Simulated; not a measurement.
**AlN (P6_3mc): B_i (void), q = −1**

How does the lattice of AlN (P6_3mc) respond to B_i (void) at charge −1, and which states lie at the filling edge? The model is a cell of 72 host atoms with 1 B put in.

Calculated with an electronic-structure code; plane-wave PAW DFT, r2SCAN; relaxation and single points of a defect supercell at fixed charge in a uniform background.

## (1) The structure

The cell holds 73 atoms: 36 Al, 36 N and 1 B. Cell: a = 9.320 Å, b = 9.320 Å, c = 9.956 Å, α = 90.0°, β = 90.0°, γ = 120.0°. It derives from AlN (space group P6_3mc). Nearest the centre at fractional (0.667, 0.667, 0.345): B73 at 0.00 Å, Al65 at 2.03 Å, N67 at 2.03 Å, Al41 at 2.03 Å, N43 at 2.03 Å, N35 at 2.03 Å, Al33 at 2.03 Å, Al66 at 2.36 Å. The cell carries charge −1.

As a file:

```xyz
73
Lattice="9.3196 0.0000 0.0000 -4.6598 8.0710 0.0000 0.0000 0.0000 9.9565" Properties=species:S:1:pos:R:3 pbc="T T T"
Al    1.5533    0.8968    2.4852
Al    0.0000    1.7936    4.9743
N     1.5533    0.8968    4.3848
N     0.0000    1.7936    1.8957
Al    1.5533    0.8968    7.4634
Al    0.0000    1.7936    9.9525
N     1.5533    0.8968    9.3631
N     0.0000    1.7936    6.8739
Al    0.0000    3.5871    2.4852
Al   -1.5533    4.4839    4.9743
N     0.0000    3.5871    4.3848
N    -1.5533    4.4839    1.8957
Al    0.0000    3.5871    7.4634
Al   -1.5533    4.4839    9.9525
N     0.0000    3.5871    9.3631
N    -1.5533    4.4839    6.8739
Al   -1.5533    6.2774    2.4852
Al   -3.1065    7.1742    4.9743
N    -1.5533    6.2774    4.3848
N    -3.1065    7.1742    1.8957
Al   -1.5533    6.2774    7.4634
Al   -3.1065    7.1742    9.9525
N    -1.5533    6.2774    9.3631
N    -3.1065    7.1742    6.8739
Al    4.6598    0.8968    2.4852
Al    3.1065    1.7936    4.9743
N     4.6598    0.8968    4.3848
N     3.1065    1.7936    1.8957
Al    4.6598    0.8968    7.4634
Al    3.1065    1.7936    9.9525
N     4.6598    0.8968    9.3631
N     3.1065    1.7936    6.8739
Al    3.1065    3.5871    2.4852
Al    1.5533    4.4839    4.9743
N     3.1065    3.5871    4.3848
N     1.5533    4.4839    1.8957
Al    3.1065    3.5871    7.4634
Al    1.5533    4.4839    9.9525
N     3.1065    3.5871    9.3631
N     1.5533    4.4839    6.8739
Al    1.5533    6.2774    2.4852
Al    0.0000    7.1742    4.9743
N     1.5533    6.2774    4.3848
N     0.0000    7.1742    1.8957
Al    1.5533    6.2774    7.4634
Al    0.0000    7.1742    9.9525
N     1.5533    6.2774    9.3631
N     0.0000    7.1742    6.8739
Al    7.7663    0.8968    2.4852
Al    6.2130    1.7936    4.9743
N     7.7663    0.8968    4.3848
N     6.2130    1.7936    1.8957
Al    7.7663    0.8968    7.4634
Al    6.2130    1.7936    9.9525
N     7.7663    0.8968    9.3631
N     6.2130    1.7936    6.8739
Al    6.2130    3.5871    2.4852
Al    4.6598    4.4839    4.9743
N     6.2130    3.5871    4.3848
N     4.6598    4.4839    1.8957
Al    6.2130    3.5871    7.4634
Al    4.6598    4.4839    9.9525
N     6.2130    3.5871    9.3631
N     4.6598    4.4839    6.8739
Al    4.6598    6.2774    2.4852
Al    3.1065    7.1742    4.9743
N     4.6598    6.2774    4.3848
N     3.1065    7.1742    1.8957
Al    4.6598    6.2774    7.4634
Al    3.1065    7.1742    9.9525
N     4.6598    6.2774    9.3631
N     3.1065    7.1742    6.8739
B     3.1065    5.3807    3.4350
```

Known beforehand: the electronic dielectric constant, (4.49, 4.49, 4.72), and the static one, (8.15, 8.15, 9.65), computed on the host (DFPT, PBEsol, on the r2SCAN cell), and a cell off the functional's own equilibrium shifts the ionic part.

The cell's shortest repeat is 9.3 Å.

The total moment is held at 2 μB.

## (2) Relaxation, r2SCAN

Random displacements of about 0.05 Å break the site symmetry at the start, so that the relaxation can reach a distorted minimum if there is one. Forces are taken at one point at (¼, ¼, ¼). The cell holds 1 electron more than the neutral one, with a uniform background that keeps it neutral on the whole. The moment is locked at 2 μB to get this spin state; other moments, where tried, are runs of their own.

File qm1_M2.relax/input.yaml:

```yaml
crystal:
  lattice:
    - [3.10652185, 3.0e-08, 0.0]
    - [-1.55326095, 2.69032682, 0.0]
    - [0.0, 0.0, 4.97823886]
  atoms:
    - { symbol: Al, position: [0.66666667, 0.33333333, 0.49920333] }
    - { symbol: Al, position: [0.33333333, 0.66666667, 0.99920333] }
    - { symbol: "N", position: [0.66666667, 0.33333333, 0.88079667] }
    - { symbol: "N", position: [0.33333333, 0.66666667, 0.38079667] }
  supercell: [3, 3, 2]
  defects:
    - { interstitial: { symbol: B, position: [0.666667, 0.666667, 0.345] } }
total_charge: -1
basis:
  ecutwfc: 500
  xc_grid: 2
hamiltonian:
  xc: r2scan
  pseudopotentials: { kind: paw, paw: { folder: soft_1 } }
kpoints:
  mp_grid: { grid: [1, 1, 1], shift: [0.25, 0.25, 0.25] }
magnetization:
  spin_polarized: true
  initial_magnetization: 2
  spin_locking: { lock_magnetization: hard }
scf:
  occupations: { method: fixed }
  max_iter: 60
output:
  forces: true
  charged_corrections: { epsilon: [4.49, 4.49, 4.72], static_epsilon: [8.15, 8.15, 9.65] }
relax:
  f_tol: 0.02
  max_steps: 80
  random_displacement: { amplitude: 0.05, seed: 1226 }
checkpoint:
  write: "../qm1_M2.relax.run"
  compress: false
  write_wavefunctions: true
  write_every: 100000
```

Started as:

```
dft run input.yaml --threads 4 --pin off --max-ram 7536MiB --backend cpu --events-out ev --progress --plain --runs-dir out
```

Numbers of over 12 decimals in the logs are rounded to 6 here.

The program printed:

```text
[... repeated set-up lines and file paths are left out, and long positions are rounded to six places ...]
Warning: This run holds its total moment fixed (magnetization.spin_locking.lock_magnetization: hard) and mixes its density by anderson or broyden (scf.mixing.algorithm, typed or taken by auto). [...]
Engine: dft, aarch64-unknown-linux-gnu
Pseudopotentials: kind: paw
Pseudopotential: Al, paw, valence charge 3, recommended cutoff 500 eV (meta_gga), soft_1/Al.paw
Pseudopotential: N, paw, valence charge 5, recommended cutoff 500 eV (meta_gga), soft_1/N.paw
Pseudopotential: B, paw, valence charge 3, recommended cutoff 500 eV (meta_gga), soft_1/B.paw
Functional definition: r2SCAN
  parameter k0 = 0.174
  parameter k1 = 0.065
  parameter a1 = 4.9479
  exchange = r2scan_x(k0 = k0, k1 = k1, a1 = a1)
  correlation = r2scan_c
Crystal: 73 atoms, lattice volume = 748.907 Å³
Basis set: ecut = 500 eV, 18913 PW (Γ), exchange–correlation on 144×144×150 points (8 copies of the dense FFT grid, shifted against one another)
Bands: 220, of which v1, the nominal top of the filled ones, is band 146 counted from 1 (145 counted from 0)
Symmetry: 1 space group operations
k-points: 1
Non-local potential: Al, projectors of the file, l = 0: 2, l = 1: 2, l = 2: 1
Non-local potential: N, projectors of the file, l = 0: 2, l = 1: 2, l = 2: 1
Non-local potential: B, projectors of the file, l = 0: 2, l = 1: 2, l = 2: 1
PAW form: soft (Blöchl's): semilocal exchange-correlation on the pseudo side does not see the compensation charge
PAW frozen core: Al, regenerated for the run's functional (the file was generated under x = pbe(κ = 0.804, μ = 0.219515), c = pbe(β = 0.066725))
PAW frozen core: N, regenerated for the run's functional (the file was generated under x = pbe(κ = 0.804, μ = 0.219515), c = pbe(β = 0.066725))
PAW frozen core: B, regenerated for the run's functional (the file was generated under x = pbe(κ = 0.804, μ = 0.219515), c = pbe(β = 0.066725))
PAW one-centre angular grid: Al, 302 points (default); XC on 160 Gauss nodes
PAW one-centre angular grid: N, 302 points (default); XC on 160 Gauss nodes
PAW one-centre angular grid: B, 302 points (default); XC on 223 of its mesh's 2233 points in the sphere
Initial density: superposition of atomic densities (chi_scale 0.1, normalization cell, long waves kept (reshape's long-wave potential 0.05 eV rms))
Starting moments: Σ|m| = 2 μB on 73 of 73 sites
Initial wavefunctions: pseudopotential atomic-orbital guess
Functional: x = r2scan, c = r2scan; τ floored in thin density (d = 2e-4 eV/Å³)
SCF iter   1: F=—  HF=-33592.883378 eV  |F-HF|=—  |Δ(HF+E_count)|=         —  Δρ=6.66e-2 (↑6.66e-2 ↓6.53e-2)  dr2=1.63e2  dr2_τ=4.80e0  dr2_m=5.00e-1  M=2.000 μB ∫|m|=2.015 μB  β_m=1.20  ethr=3.10e-3  ⟨swp⟩=5.0  Hψ=1428  notcnv=0  defer=140
preconditioner: auto → Resta (q_TF=auto, 2.332 Å⁻¹)  ε∞=3.3  [insulator: Δε(μ)=0.400 eV  Ē_g=15.157 eV  n_scr=156 (ndim 8)  ℏωp=23.2 eV  f_vac=0.000  ε∞_Penn≈3.3]
spin=Collinear: Resta preconditioning applied to the charge; magnetization (m = ρ↑ − ρ↓) channel mixes plain (no charge-response kernel on spin).
SCF iter   2: F=—  HF=-33562.222786 eV  |F-HF|=—  |Δ(HF+E_count)|=    3.07e1  Δρ=3.47e-2 (↑3.46e-2 ↓3.47e-2)  dr2=4.64e1  dr2_τ=3.49e-1  dr2_m=1.78e-2  M=2.000 μB ∫|m|=2.188 μB  β_m=1.20  ethr=3.10e-3  ⟨swp⟩=3.0  Hψ=761  notcnv=0  defer=143  κ⁻¹=1.0e0(r=1)
SCF iter   3: F=—  HF=-33557.544021 eV  |F-HF|=—  |Δ(HF+E_count)|=    4.68e0  Δρ=1.75e-2 (↑1.72e-2 ↓1.75e-2)  dr2=5.61e0  dr2_τ=6.27e-2  dr2_m=2.11e-2  M=2.000 μB ∫|m|=2.296 μB  β_m=1.20  ethr=3.10e-3  ⟨swp⟩=3.0  Hψ=765  notcnv=0  defer=142  κ⁻¹=6.9e-2(r=2)
SCF iter   4: F=—  HF=-33558.302098 eV  |F-HF|=—  |Δ(HF+E_count)|=   7.58e-1  Δρ=1.16e-2 (↑1.16e-2 ↓1.16e-2)  dr2=2.07e0  dr2_τ=2.93e-2  dr2_m=6.33e-3  M=2.000 μB ∫|m|=2.254 μB  β_m=1.20  ethr=1.92e-3  ⟨swp⟩=2.0  Hψ=685  notcnv=0  defer=140  κ⁻¹=6.7e-3(r=3)
SCF iter   5: F=—  HF=-33558.452465 eV  |F-HF|=—  |Δ(HF+E_count)|=   1.50e-1  Δρ=3.12e-3 (↑3.12e-3 ↓2.74e-3)  dr2=1.71e-1  dr2_τ=2.53e-3  dr2_m=1.06e-2  M=2.000 μB ∫|m|=2.186 μB  β_m=1.20  ethr=7.08e-4  ⟨swp⟩=3.0  Hψ=539  notcnv=0  defer=142  κ⁻¹=9.8e-4(r=4)
SCF iter   6: F=—  HF=-33558.512574 eV  |F-HF|=—  |Δ(HF+E_count)|=   6.01e-2  Δρ=2.73e-3 (↑2.73e-3 ↓1.56e-3)  dr2=1.15e-1  dr2_τ=6.01e-4  dr2_m=4.28e-3  M=2.000 μB ∫|m|=2.189 μB  β_m=1.20  ethr=5.86e-5  ⟨swp⟩=3.0  Hψ=685  notcnv=0  defer=144  κ⁻¹=2.5e-4(r=5)
SCF iter   7: F=—  HF=-33558.523616 eV  |F-HF|=—  |Δ(HF+E_count)|=   1.10e-2  Δρ=2.67e-3 (↑2.67e-3 ↓1.52e-3)  dr2=1.12e-1  dr2_τ=4.00e-4  dr2_m=3.41e-3  M=2.000 μB ∫|m|=2.192 μB  β_m=1.20  ethr=3.93e-5  ⟨swp⟩=3.0  Hψ=678  notcnv=0  defer=144  κ⁻¹=6.6e-5(r=6)
SCF iter   8: F=—  HF=-33558.526792 eV  |F-HF|=—  |Δ(HF+E_count)|=   3.18e-3  Δρ=2.55e-3 (↑2.55e-3 ↓1.50e-3)  dr2=1.08e-1  dr2_τ=3.48e-4  dr2_m=2.66e-3  M=2.000 μB ∫|m|=2.192 μB  β_m=1.20  ethr=3.85e-5  ⟨swp⟩=3.0  Hψ=531  notcnv=0  defer=144  κ⁻¹=3.2e-6(r=7)
SCF iter   9: F=—  HF=-33558.508000 eV  |F-HF|=—  |Δ(HF+E_count)|=   1.88e-2  Δρ=1.28e-3 (↑1.28e-3 ↓1.05e-3)  dr2=3.17e-2  dr2_τ=2.41e-4  dr2_m=1.47e-3  M=2.000 μB ∫|m|=2.169 μB  β_m=1.20  ethr=3.69e-5  ⟨swp⟩=3.5  Hψ=618  notcnv=0  defer=144  κ⁻¹=1.4e-6(r=8)
SCF iter  10: F=—  HF=-33558.495643 eV  |F-HF|=—  |Δ(HF+E_count)|=   1.24e-2  Δρ=1.40e-3 (↑1.40e-3 ↓4.65e-4)  dr2=1.54e-2  dr2_τ=1.91e-4  dr2_m=4.84e-3  M=2.000 μB ∫|m|=2.182 μB  β_m=1.20  ethr=1.09e-5  ⟨swp⟩=4.5  Hψ=797  notcnv=0  defer=144  κ⁻¹=2.8e-6(r=8)
SCF iter  11: F=—  HF=-33558.513564 eV  |F-HF|=—  |Δ(HF+E_count)|=   1.79e-2  Δρ=7.25e-4 (↑7.25e-4 ↓2.80e-4)  dr2=5.13e-3  dr2_τ=5.29e-5  dr2_m=1.21e-3  M=2.000 μB ∫|m|=2.182 μB  β_m=1.20  ethr=5.26e-6  ⟨swp⟩=4.5  Hψ=721  notcnv=0  defer=144  κ⁻¹=8.8e-5(r=8)
SCF iter  12: F=—  HF=-33558.517099 eV  |F-HF|=—  |Δ(HF+E_count)|=   3.54e-3  Δρ=5.69e-4 (↑5.69e-4 ↓1.58e-4)  dr2=2.90e-3  dr2_τ=2.30e-5  dr2_m=6.79e-4  M=2.000 μB ∫|m|=2.186 μB  β_m=1.20  ethr=1.76e-6  ⟨swp⟩=3.0  Hψ=740  notcnv=0  defer=144  κ⁻¹=1.6e-4(r=8)
SCF iter  13: F=—  HF=-33558.520280 eV  |F-HF|=—  |Δ(HF+E_count)|=   3.18e-3  Δρ=2.44e-4 (↑2.44e-4 ↓9.56e-5)  dr2=5.92e-4  dr2_τ=4.21e-6  dr2_m=9.96e-5  M=2.000 μB ∫|m|=2.189 μB  β_m=1.20  ethr=9.92e-7  ⟨swp⟩=3.5  Hψ=718  notcnv=0  defer=144  κ⁻¹=6.8e-4(r=8)
SCF iter  14: F=—  HF=-33558.520886 eV  |F-HF|=—  |Δ(HF+E_count)|=   6.06e-4  Δρ=8.24e-5 (↑8.24e-5 ↓4.96e-5)  dr2=8.83e-5  dr2_τ=4.57e-7  dr2_m=6.74e-6  M=2.000 μB ∫|m|=2.191 μB  β_m=1.20  ethr=2.03e-7  ⟨swp⟩=3.5  Hψ=824  notcnv=0  defer=144  κ⁻¹=2.4e-4(r=8)
[...]
SCF iter   1: F=—  HF=-33564.513176 eV  |F-HF|=—  |Δ(HF+E_count)|=         —  Δρ=1.30e-4 (↑1.30e-4 ↓9.22e-5)  dr2=3.29e-4  dr2_τ=3.28e-4  dr2_m=2.30e-5  M=2.000 μB ∫|m|=2.212 μB  β_m=1.20  ethr=9.58e-7  ⟨swp⟩=5.0  Hψ=858  notcnv=0  defer=144
SCF iter   2: F=—  HF=-33564.513216 eV  |F-HF|=—  |Δ(HF+E_count)|=   4.03e-5  Δρ=7.56e-5 (↑7.56e-5 ↓7.42e-5)  dr2=1.83e-4  dr2_τ=4.09e-7  dr2_m=7.49e-7  M=2.000 μB ∫|m|=2.212 μB  β_m=1.20  ethr=1.13e-7  ⟨swp⟩=2.0  Hψ=750  notcnv=0  defer=138  κ⁻¹=1.0e0(r=1)
SCF iter   3: F=—  HF=-33564.513182 eV  |F-HF|=—  |Δ(HF+E_count)|=   3.39e-5  Δρ=4.22e-5 (↑4.14e-5 ↓4.22e-5)  dr2=5.33e-5  dr2_τ=2.01e-7  dr2_m=1.80e-7  M=2.000 μB ∫|m|=2.212 μB  β_m=1.20  ethr=6.28e-8  ⟨swp⟩=2.0  Hψ=594  notcnv=0  defer=138  κ⁻¹=1.1e-1(r=2)
SCF iter   4: F=—  HF=-33564.512655 eV  |F-HF|=—  |Δ(HF+E_count)|=   5.27e-4  Δρ=1.57e-5 (↑1.34e-5 ↓1.57e-5)  dr2=3.95e-6  dr2_τ=3.60e-8  dr2_m=1.42e-7  M=2.000 μB ∫|m|=2.212 μB  β_m=1.20  ethr=1.83e-8  ⟨swp⟩=2.0  Hψ=594  notcnv=0  defer=138  κ⁻¹=5.4e-3(r=3)
SCF iter   5: F=—  HF=-33564.512656 eV  |F-HF|=—  |Δ(HF+E_count)|=   1.33e-6  Δρ=7.34e-6 (↑7.34e-6 ↓7.22e-6)  dr2=8.99e-7  dr2_τ=9.19e-9  dr2_m=1.42e-8  M=2.000 μB ∫|m|=2.212 μB  β_m=1.20  ethr=1.35e-9  ⟨swp⟩=2.5  Hψ=597  notcnv=0  defer=138  κ⁻¹=1.6e-3(r=4)
SCF iter   6: F=—  HF=-33564.512656 eV  |F-HF|=—  |Δ(HF+E_count)|=   1.81e-7  Δρ=3.82e-6 (↑3.82e-6 ↓3.65e-6)  dr2=2.36e-7  dr2_τ=2.30e-9  dr2_m=4.90e-9  M=2.000 μB ∫|m|=2.212 μB  β_m=1.20  ethr=3.08e-10  ⟨swp⟩=2.0  Hψ=594  notcnv=0  defer=138  κ⁻¹=3.0e-4(r=5)
SCF iter   7: F=-33564.512657 eV  HF=-33564.512657 eV  |F-HF|=1.26e-8  |Δ(HF+E_count)|=   9.34e-8  Δρ=1.24e-6 (↑1.21e-6 ↓1.24e-6)  dr2=2.86e-8  dr2_τ=3.55e-10  dr2_m=5.35e-10  M=2.000 μB ∫|m|=2.212 μB  ethr=3.42e-11  ⟨swp⟩=4.0  Hψ=1144  notcnv=0
SCF 15 converged in 7 iterations: F = -33564.512657 eV  dr2 = 2.86e-8
relax step  15: F+E_penalty+E_count = -33564.51265655 eV  Δ(F+E_penalty+E_count) = -1.871e-4 eV  max|allowed force component| = 8.153e-3 eV/Å  Δτ_max = 0.0059 Å  (7 SCF iters, accepted)
NSCF: frozen V_eff on 1 k-points
the band table was solved once a step of the walk had ended and its energy, with any forces and stress, was formed, with the checks that follow a solve (2413 applications of the Hamiltonian). They found nothing against the state; [...]
iter 1 solved again at ethr=9.83e-12 eV; its pass at ethr=3.10e-3 eV (dr2=2.87e-8 eV) is discarded
SCF iter   1: F=—  HF=-33564.512657 eV  |F-HF|=—  |Δ(HF+E_count)|=         —  Δρ=1.24e-6 (↑1.21e-6 ↓1.24e-6)  dr2=2.86e-8  dr2_τ=3.55e-10  dr2_m=5.34e-10  M=2.000 μB ∫|m|=2.212 μB  β_m=1.20  ethr=9.83e-12  ⟨swp⟩=1.0  Hψ=1220  notcnv=0
SCF iter   2: F=-33564.512657 eV  HF=-33564.512657 eV  |F-HF|=8.32e-9  |Δ(HF+E_count)|=   8.40e-9  Δρ=8.79e-7 (↑8.66e-7 ↓8.79e-7)  dr2=1.51e-8  dr2_τ=1.31e-10  dr2_m=2.92e-11  M=2.000 μB ∫|m|=2.212 μB  ethr=9.80e-12  ⟨swp⟩=3.0  Hψ=852  notcnv=0
SCF 16 converged in 2 iterations: F = -33564.512657 eV  dr2 = 1.51e-8
NSCF: frozen V_eff on 1 k-points
the band table was solved once a step of the walk had ended and its energy, with any forces and stress, was formed, with the checks that follow a solve (1572 applications of the Hamiltonian). They found nothing against the state; [...]
SCF converged after 2 iterations
Stability not checked: this state was not tested for a lower state beside it, because the mixer in use, unlike msr1, does not test its closes by its own steps (another_mixer; see scf.mixing.algorithm and scf.lower_state_search)
Magnetization: 2.0000 μB (147.0000 up, 145.0000 down)
Absolute magnetization: 2.2154 μB (∫|ρ↑−ρ↓|, with the PAW one-centre terms)
Spin contamination: 0.0166 ħ² per cell (⟨S²⟩ above its minimum at these occupations)
Per-site moments (μB) at R_I (Å): [(-4.177260394159563e-5, 0.780245), (0.000197831, 0.772859), (0.00394315, 0.770571), [... 70 left out ...]
Free energy (F): -33564.512657 eV
Harris-Foulkes:  -33564.512657 eV  (|F-HF|=8.32e-9)
Internal energy: -33564.512657 eV  (E = F + TS)
E sigma→0 (E₀):  -33564.512657 eV
Fermi energy:    10.342964 (↑ 10.342964, ↓ 8.934242) eV
--- Per-component energies (eV) ---
  E_band       = 455.477567
  E_kinetic    = 5763.231707
  E_local      = -7579.333279  (includes V_loc(G=0)·N_el)
  E_nonlocal   = 1584.160163
  E_hartree    = 2828.519020
  E_xc         = -3514.215493
  E_vxc        = -4308.014745  (∫ρ·V_xc dr)
  E_paw        = -21861.624363  (= ΣΔE_a)
  E_vpaw       = -891.272684  (= ΣTr[D̂ρ^β])
  E_aug_tail   = 0.000382  (compensation charges beyond the density's cutoff)
  E_vtau       = 229.668296  (kinetic-family band-sum trace: ∫τ·v_τ [+ j·A + Jᵃ·Aᵃ] dr)
  E_ewald      = -10782.004127
  E_core_change = -3.246667  (= ΣΔE_core)
  E_smearing   = -0.000000  (= −TS)
  E_closure    = 0.000000  (closes the sum)
  E_deformation_potential = -17.422895  (in the stress; not in F)
  Σ components = -33564.512657   (vs F -33564.512657, Δ=0.00e0)
--- Forces (eV/Å), atoms counted from 1 ---
  atom   1  Al     0.00088557    -0.00017891     0.00028646
  atom   2  Al    -0.00130478     0.00120423    -0.00051710
  [... 30 atoms left out ...]
  atom  33  Al    -0.00032975     0.00349505     0.00331269
  [... 1 atom left out ...]
  atom  35  N      0.00383701    -0.00157224     0.00549431
  [... 5 atoms left out ...]
  atom  41  Al    -0.00372698     0.00354767    -0.00415117
  [... 1 atom left out ...]
  atom  43  N     -0.00269496     0.00040740     0.00286409
  [... 16 atoms left out ...]
  atom  60  N     -0.00021695     0.00002060    -0.00280031
  [... 4 atoms left out ...]
  atom  65  Al    -0.00261723    -0.00071722     0.00148769
  atom  66  Al     0.00171212     0.00469306    -0.00399155
  atom  67  N     -0.00166856    -0.00146562     0.00230699
  atom  68  N      0.00127740    -0.00429102     0.00058721
  [... 4 atoms left out ...]
  atom  73  B      0.00009309    -0.00628995    -0.00823876
  max |Σ_I F_I| component: 6.56e-3 eV/Å
--- Charged-cell corrections in eV (Makov–Payne, q = -1.000 e, ε = [8.150, 8.150, 9.650]) ---
  F (periodic)     = -33564.512657  (uncorrected; the corrections below are reported, never added to it)
  E_corr1          = +0.262777  (monopole, q²α_M/2ε̄L, of the cell on which ε is isotropic)
  F Makov-Payne    = -33564.249879  (F + E_corr1; no measured alignment; for a localised charge, not one spread in a band: unchecked)
  no potential alignment in this run, which stands beside a crystal: run the host's input off dft write-host-input, and read the two finished runs by dft place-levels (neither reads a slab, a wire or a sheet, whose cell leaves a vacuum)
--- Band table (eV) ---
  k-point 0 ↑: bands = ["-9.0803", "-8.6428", "-8.3775", "-8.3384", [... 212 left out ...] "18.0720", "18.2699", "18.3985", "18.5382"]
  k-point 0 ↓: bands = ["-8.8165", "-8.5697", "-8.3549", "-8.3091", [... 212 left out ...] "18.1125", "18.3881", "18.5106", "18.5907"]
--- Relaxed structure (15 steps of the walk, 14 accepted, 0 SCFs on fresh bases) ---
  F+E_penalty+E_count = -33564.51265655 eV   max|allowed force component| = 8.153e-3 eV/Å
  atoms:
    - { symbol: Al, position: [0.222386, 0.111084, 0.249143] }
    - { symbol: Al, position: [0.113349, 0.220102, 0.497310] }
    [... 30 atoms left out ...]
    - { symbol: Al, position: [0.558762, 0.464101, 0.258874] }
    [... 1 atom left out ...]
    - { symbol: N, position: [0.551052, 0.417781, 0.448807] }
    [... 5 atoms left out ...]
    - { symbol: Al, position: [0.556606, 0.776748, 0.231453] }
    [... 1 atom left out ...]
    - { symbol: N, position: [0.549011, 0.783392, 0.438556] }
    [... 16 atoms left out ...]
    - { symbol: N, position: [0.777701, 0.555900, 0.188125] }
    [... 4 atoms left out ...]
    - { symbol: Al, position: [0.869313, 0.774790, 0.258964] }
    - { symbol: Al, position: [0.797027, 0.892804, 0.503629] }
    - { symbol: N, position: [0.915975, 0.782336, 0.448871] }
    - { symbol: N, position: [0.781628, 0.901770, 0.175794] }
    [... 4 atoms left out ...]
    - { symbol: B, position: [0.636693, 0.697345, 0.389701] }
```

It took 6.9 min on 4 threads of Arm Neoverse V1, shared host; peak memory 2.7 GiB.

Relaxation path:

```tsv
step	energy less that of the first step (eV)	largest force component (eV/Å)
1	0.0000	4.4100
2	-3.3173	3.5535
3	-4.6850	1.0266
4	-4.9525	0.8855
5	-5.2488	1.3533
6	-5.6544	1.1393
7	-5.8784	0.7659
8	-5.9237	0.3506
9	-5.9590	0.2698
10	-5.9582	0.3052
11	-5.9761	0.1039
12	-5.9814	0.2861
13	-5.9893	0.1525
14	-5.9915	0.0345
15	-5.9917	0.0082
```

Relaxation step 10 was tried and not accepted.

The atoms that moved most (Å, from the sites as typed, ahead of the random displacement):

```tsv
atom	dx	dy	dz	length
B73	-0.422	0.246	0.446	0.661
N67	0.232	0.036	0.085	0.250
N35	0.083	-0.216	0.085	0.247
Al65	-0.168	-0.025	0.094	0.194
Al33	-0.061	0.157	0.093	0.193
Al41	0.015	-0.010	-0.180	0.181
N68	-0.023	0.103	-0.144	0.179
N36	-0.100	-0.033	-0.143	0.178
```

The largest force component ends at 0.0082 eV/Å, within the tolerance of 0.02 eV/Å. The energy fell by 5.99 eV, counted from the randomly displaced start.

Neighbours of B73 at the end:

```tsv
atom	distance (Å)
N43	1.484
Al66	2.029
Al34	2.032
Al41	2.035
Al65	2.313
Al33	2.317
N67	2.385
N35	2.386
```

Among the atoms that came to bonding distance: N43–B73 1.48 Å (from 2.03).

[end of part 1 of 2]

[Logs are printed without paths, hosts, clocks, repeated set-up lines and the standing remarks that a program may print on its own settings, such as how far it seeks lower states.]

[Hosts, paths, dates, database ids (printed as entryN), source tags and the programs' standing remarks are cut or masked in the printed files.]

[A defect's name tells the site on which it was built; relaxed atoms can leave that site.]

[For some hosts the program warned that the k-mesh of the response run may be too coarse for force constants and the static dielectric constant; such warnings are not shown here.]
